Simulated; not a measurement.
Two G0W0 runs on In2S3 (R-3c).

Symmetry: R-3c, No. 167, trigonal system. The conventional cell has a = 6.561 Å, b = 6.561 Å, c = 17.570 Å, α = 90.00°, β = 90.00°, γ = 120.00°. Nearest to In lie 6 S at 2.55 to 2.69 Å. Nearest to S lie 4 In at 2.55 to 2.69 Å. Farther neighbours and most contacts between anions are not listed.

```
In S
1.0
     3.28050    1.89400    5.85667
    -3.28050    1.89400    5.85667
     0.00000   -3.78800    5.85667
In S
4 6
Direct
  0.35549 0.35549 0.35549
  0.14451 0.14451 0.14451
  0.64451 0.64451 0.64451
  0.85549 0.85549 0.85549
  0.54711 0.95289 0.25000
  0.25000 0.54711 0.95289
  0.95289 0.25000 0.54711
  0.45289 0.04711 0.75000
  0.75000 0.45289 0.04711
  0.04711 0.75000 0.45289
```

Geometry: measured cell, ions relaxed with PBEsol. The runs that relaxed it are not among those shown. PAW set soft_2, made with PBE.

The first (start PBEsol, 4×4×4 mesh, 1098 empty bands, screening to 170 eV; 1 × NVIDIA H100 80GB HBM3 (shared by 6 runs) with 3 threads of AMD EPYC 7R13 (Zen 3), shared host) gave, on its mesh: starting gap 0.56 eV, G0W0 gap 1.30 eV, RPA ε∞ (mean) 10.88, 3.3 min.

The second changes start from PBEsol to LDA. What does it give?

It gave: starting gap 0.40 eV, G0W0 gap 1.20 eV, RPA ε∞ (mean) 13.07, 3.2 min. The G0W0 gap moves by −0.09 eV, −0.16 eV from the start and +0.07 eV from the correction. Σc changes by −0.04 eV at the valence top and −0.02 eV at the conduction bottom, and Σx − Vxc between them by +0.05 eV.

Limits: not at the basis limit; no spin-orbit coupling.

[Paths, hosts, dates, memory and timing lines, banners, echoed tables and standing remarks are left out of the program output.]

[Logs are printed without paths, hosts, clocks, repeated set-up lines and the standing remarks that a program may print on its own settings, such as how far it seeks lower states.]

[Runs of the session that timed out or met a known fault of the program may be left out.]

[Cells called generated may have been cut or substituted from an entry of the Crystallography Open Database or the Materials Project.]

[Hosts, paths, dates, database ids (printed as entryN), source tags and the programs' standing remarks are cut or masked in the printed files.]
